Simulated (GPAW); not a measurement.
## TlCl (Pm-3m): ε∞ against the local-field cutoff

The size of the dielectric matrix of TlCl (Pm-3m) is raised step by step, on the same bands.

Symmetry: Pm-3m, No. 221, cubic system. Conventional cell: a = 3.834 Å, b = 3.834 Å, c = 3.834 Å, α = 90.00°, β = 90.00°, γ = 90.00°. Tl on site a is surrounded by 8 Cl at 3.32 Å. Cl on site b is surrounded by 8 Tl at 3.32 Å.

Method: GPAW 26.7.0, PBE, RPA, k-mesh 9×9×9, Lorentzian half width 0.15 eV.

Launch of the response step: `OMP_NUM_THREADS=1 python df.py`. The series took 97 s in all, its band step included, on 1 thread of Arm Neoverse V2, on a shared host.

| cutoff (eV) | time of the step (s) | ε∞ |
| --- | --- | --- |
| 20 | 6 | 5.7624 |
| 40 | 6 | 4.9934 |
| 60 | 7 | 4.9814 |
| 100 | 9 | 4.9645 |
| 150 | 21 | ? |

The number of plane waves grows as cutoff^(3/2); a common extrapolation takes the result as linear in its inverse.

Working, on the rows shown:

| x = cutoff^(−3/2) (eV^−3/2) | y = ε∞ |
| --- | --- |
| 0.0111803 | 5.7624 |
| 0.00395285 | 4.9934 |
| 0.00215166 | 4.9814 |
| 0.001 | 4.9645 |

Means: x̄ = 0.0045712, ȳ = 5.1754. Σ(x − x̄)(y − ȳ) = 0.005215, Σ(x − x̄)² = 6.267e-05. Slope = 0.005215 / 6.267e-05 = 83.21; intercept = ȳ − slope · x̄ = 4.7951. The line misses the rows shown by at most 0.13.

Question: Predict the last column of the withheld row from the fit.

Answer: At x = 0.00054433 the line gives y = 4.8404. The run gave 4.9563, so the extrapolation is off by 0.12, 14 % of the range in the table. The law describes these rows poorly: it misses even the rows shown by over a tenth of the range.

Refitted with all rows, the slope is 78.27 and the intercept 4.8368. The line reaches 4.837 at infinite cutoff, 2.5 % from the last run, while the last two runs differ by 0.17 %. ε∞ moves in steps as shells of reciprocal vectors enter, so the limit is good only to about the larger of these. The cell comes from an older database entry, whose edges can be off by a per cent or so. Excitons are left out. The values come from a sum over the points of one k-mesh and carry its error, which grows as the direct gap shrinks. Spin-orbit coupling is left out.
